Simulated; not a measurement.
# KNbO3 (Amm2): the dielectric response by several routes, part 2 of 2

How strongly does KNbO3 (Amm2) screen? Routes: perturbation theory, a sum over states and the RPA step of G0W0.

Linear response on LDA, plane waves, PAW. Known limits of the many-body steps: not at the basis limit; no spin-orbit coupling; coarse k mesh.

So far. Step 2 (Response to a homogeneous field): One over ε∞ averages 0.18, somewhat under the quarter of exact exchange in PBE0. Step 3 (Independent-particle spectrum): The sum gives ε∞ = 6.17, 5.95 and 5.55 without local fields.

### 3. Independent-particle spectrum (continued)

Level of this step: independent-particle optics on LDA, plane waves, PAW.

The loss function has structure finer than the step of the table below, so its rows give means over 0.5 eV, whole bins alone (the curve runs from 0 to 25 eV). Peaks (eV: height): xx 6.10: 0.913, 14.50: 0.759, 20.90: 0.453; yy 6.10: 0.817, 11.30: 0.551, 15.00: 0.757, 20.90: 0.472; zz 6.00: 0.553, 14.60: 0.699, 20.80: 0.450.

Independent particles, no local fields, Gaussian width 0.2 eV. The loss function by photon energy; means over each step:

| photon energy (eV) | xx | yy | zz |
| --- | --- | --- | --- |
| 2.0 | 0 | 0 | 0 |
| 2.5 | 6.2e-4 | 8.5e-5 | 5.3e-5 |
| 3.0 | 0.0211 | 0.00564 | 0.00549 |
| 3.5 | 0.0608 | 0.0304 | 0.0308 |
| 4.0 | 0.0783 | 0.0618 | 0.0567 |
| 4.5 | 0.0942 | 0.0815 | 0.0828 |
| 5.0 | 0.107 | 0.0950 | 0.105 |
| 5.5 | 0.179 | 0.138 | 0.187 |
| 6.0 | 0.626 | 0.525 | 0.453 |
| 6.5 | 0.300 | 0.217 | 0.155 |
| 7.0 | 0.115 | 0.133 | 0.134 |
| 7.5 | 0.128 | 0.134 | 0.133 |
| 8.0 | 0.135 | 0.146 | 0.143 |
| 8.5 | 0.189 | 0.215 | 0.207 |
| 9.0 | 0.209 | 0.234 | 0.210 |
| 9.5 | 0.235 | 0.261 | 0.240 |
| 10.0 | 0.293 | 0.283 | 0.287 |
| 10.5 | 0.355 | 0.350 | 0.368 |
| 11.0 | 0.437 | 0.453 | 0.466 |
| 11.5 | 0.464 | 0.505 | 0.449 |
| 12.0 | 0.407 | 0.444 | 0.429 |
| 12.5 | 0.466 | 0.461 | 0.468 |
| 13.0 | 0.459 | 0.414 | 0.449 |
| 13.5 | 0.491 | 0.513 | 0.517 |
| 14.0 | 0.622 | 0.671 | 0.621 |
| 14.5 | 0.722 | 0.673 | 0.669 |
| 15.0 | 0.600 | 0.705 | 0.651 |
| 15.5 | 0.429 | 0.502 | 0.449 |
| 16.0 | 0.359 | 0.434 | 0.368 |
| 16.5 | 0.335 | 0.386 | 0.371 |
| 17.0 | 0.319 | 0.353 | 0.327 |
| 17.5 | 0.325 | 0.342 | 0.330 |
| 18.0 | 0.304 | 0.323 | 0.310 |
| 18.5 | 0.247 | 0.252 | 0.245 |
| 19.0 | 0.225 | 0.222 | 0.222 |
| 19.5 | 0.234 | 0.230 | 0.231 |
| 20.0 | 0.283 | 0.266 | 0.272 |
| 20.5 | 0.341 | 0.342 | 0.346 |
| 21.0 | 0.369 | 0.374 | 0.364 |
| 21.5 | 0.238 | 0.239 | 0.249 |
| 22.0 | 0.271 | 0.277 | 0.280 |
| 22.5 | 0.465 | 0.418 | 0.465 |
| 23.0 | 0.724 | 0.677 | 0.766 |
| 23.5 | 0.818 | 0.808 | 0.806 |
| 24.0 | 0.892 | 0.956 | 0.879 |
| 24.5 | 1.04 | 1.07 | 1.07 |

### 4. RPA screening from the G0W0 run

G0W0 replaces the xc potential by the self-energy, built once from these orbitals. Only a window of levels is corrected, while the sums run over the empty bands that the input names.

This step: G0W0 on LDA, plane waves, PAW.

The input, input.yaml:

```yaml
crystal:
  lattice:
    - [3.971, 0.0, 0.0]
    - [0.0, 2.8485, 2.86]
    - [0.0, -2.8485, 2.86]
  atoms:
    - { symbol: K, position: [0.5, 0.5108966828, 0.5108966828] }
    - { symbol: Nb, position: [0.0, -0.0002492975, -0.0002492975] }
    - { symbol: O, position: [0.5, 0.0333973581, 0.0333973581] }
    - { symbol: O, position: [0.0, 0.5347895256, 0.0291657309] }
    - { symbol: O, position: [0.0, 0.0291657309, 0.5347895256] }
kpoints:
  mp_grid: { grid: [4, 4, 4] }
hamiltonian:
  xc: lda
scf:
  occupations: { method: fixed }
gw:
  n_empty_bands: 512
  ecut_chi: 230.0
  qp_bands: [v2, c2]
  qp_kpoints: band_edges
  screening: { model: contour_deformation }
```

Launch:

```bash
$ dft run input.yaml --threads 3 --pin off --max-ram 92160MiB --backend cuda --events-out ev --progress --plain --runs-dir out --devices 1 --max-vram 13GiB  # rebuilt from the run's record
```

Numbers of over 12 decimals in the logs are rounded to 6 here.

The log of the run:

```text
GPUs: using 1 of 1 available (devices: 1).
[...]
GPU FFT provider: cuFFT
GPU libraries: cuBLAS 13.8.2, cuFFT 12.4.0, cuSOLVER 12.3.4
Crystal: 5 atoms, lattice volume = 64.701 Å³
Basis set: ecut = 420 eV, 1277 PW (Γ)
Bands: 25, of which v1, the nominal top of the filled ones, is band 20 counted from 1 (19 counted from 0)
Symmetry: 4 space group operations
[...]
k-points: 21 of 64 (time reversal used)
[...]
1    22     11.1570   -14.2663    -4.9719   -20.2184  0.7546    12.1539    12.1370  root
[...]
20    19      7.8445   -25.9067     4.3270   -21.0438  0.7155     7.3029     7.3085  root
    20    20      7.8692   -25.9186     4.3224   -21.0599  0.7155     7.3273     7.3329  root
    20    21     13.1390   -14.6197    -6.2682   -21.9099  0.7107    14.1956    14.1610  root
    20    22     13.2374   -14.8420    -6.2666   -22.1625  0.7115    14.3282    14.2913  root
[key lines of the parts left out:]
SCF converged after 8 iterations
Free energy (F): -7610.251490 eV
Fermi energy:    7.869171 eV
```

The job ended after 39 s (1 × NVIDIA H100 80GB HBM3 (shared by 6 runs) with 3 threads of AMD EPYC 7R13 (Zen 3), shared host; peak memory 2.2 GiB; 58 s of CPU time).

This step gave:

```yaml
bands_summed: 532
rpa_eps_infinity_on_this_mesh_eigenvalues: 4.982, 5.313, 5.566
plane_waves_in_the_screening_matrix: 489
g0w0_gap_on_the_mesh: 3.472 eV
k_of_the_valence_top: -0.5, -0.5, -0.5
k_of_the_conduction_bottom: 0, 0, 0
starting_gap_on_the_mesh: 1.965 eV
least_direct_g0w0_gap_on_the_computed_points: 4.350 eV
```

The gap on the mesh goes from 1.96 eV to 3.47 eV, a correction of +1.51 eV. Between the two edge states, bare exchange in place of the xc potential would open the gap by 10.65 eV, and correlation takes back 9.15 eV.

Mean over the mesh in bins of 0.25 1/Å. Static inverse dielectric function, diagonal against length of q+G:

| length of q+G (Å⁻¹) | static inverse dielectric function, diagonal |
| --- | --- |
| 0.50 | 0.253 |
| 0.80 | 0.327 |
| 0.98 | 0.369 |
| 1.24 | 0.441 |
| 1.51 | 0.505 |
| 1.74 | 0.559 |
| 2.02 | 0.619 |
| 2.26 | 0.665 |
| 2.51 | 0.708 |
| 2.77 | 0.749 |
| 3.00 | 0.779 |
| 3.25 | 0.807 |
| 3.50 | 0.831 |
| 3.75 | 0.850 |
| 4.00 | 0.868 |
| 4.26 | 0.884 |
| 4.50 | 0.898 |
| 4.76 | 0.910 |
| 5.01 | 0.920 |
| 5.25 | 0.930 |
| 5.51 | 0.939 |
| 5.75 | 0.946 |
| 5.99 | 0.953 |
| 6.25 | 0.960 |
| 6.49 | 0.965 |
| 6.75 | 0.970 |
| 7.00 | 0.975 |
| 7.25 | 0.979 |
| 7.50 | 0.982 |
| 7.70 | 0.985 |

### 5. The values together

Times are wall times on 1 × NVIDIA H100 80GB HBM3 (shared by 6 runs) with 3 threads of AMD EPYC 7R13 (Zen 3), shared host, good to a factor of about two.

| method | mesh | ε∞, low | middle | high | mean | time |
| --- | --- | --- | --- | --- | --- | --- |
| perturbation theory (local fields and xc kernel) | 6×6×6 (response on 512 points) | 5.08 | 5.45 | 5.96 | 5.49 | 25 s |
| sum over states (no local fields) | 6×6×6 | 5.55 | 5.95 | 6.17 | 5.89 | 65 s |
| RPA with local fields, on the GW mesh | 4×4×4 | 4.98 | 5.31 | 5.57 | 5.29 | 39 s |

### 6. Summary of results

* perturbation theory (local fields and xc kernel): 5.08, 5.45, 5.96
* sum over states (no local fields): 5.55, 5.95, 6.17
* RPA with local fields, on the GW mesh: 4.98, 5.31, 5.57

In words: Mean Born effective charge: K1 1.16, Nb2 7.96, O3 -3.26, O4 -2.93 e. The most distinct maxima of the ε₂ (xx) lie at 5.1, 8.3 and 21.7 eV, the highest at 5.1 eV. Distinct peaks of the loss function (xx) stand at 6.1, 14.5 and 20.9 eV; the one at 6.1 eV is strongest. The sum without local fields gives 5.89 in the mean against 5.49 by perturbation theory; local fields lower ε∞ and the xc kernel gives part of it back, though the sum also carries the error of its own mesh. The RPA values on the 4×4×4 mesh average 0.96 times those of perturbation theory (means 5.29 and 5.49, which can hide unlike anisotropies). Without the xc kernel RPA should lie a little lower, as the mean does. LDA usually puts the gap too low, which tends to raise ε∞. Ions are clamped, so the lattice part of the static constant is not in these numbers.

[Paths, hosts, dates, memory and timing lines, banners, echoed tables and standing remarks are left out of the program output.]

[Logs are printed without paths, hosts, clocks, repeated set-up lines and the standing remarks that a program may print on its own settings, such as how far it seeks lower states.]

[Runs of the session that timed out or met a known fault of the program may be left out.]

[Cells called generated may have been cut or substituted from an entry of the Crystallography Open Database or the Materials Project.]

[Hosts, paths, dates, database ids (printed as entryN), source tags and the programs' standing remarks are cut or masked in the printed files.]
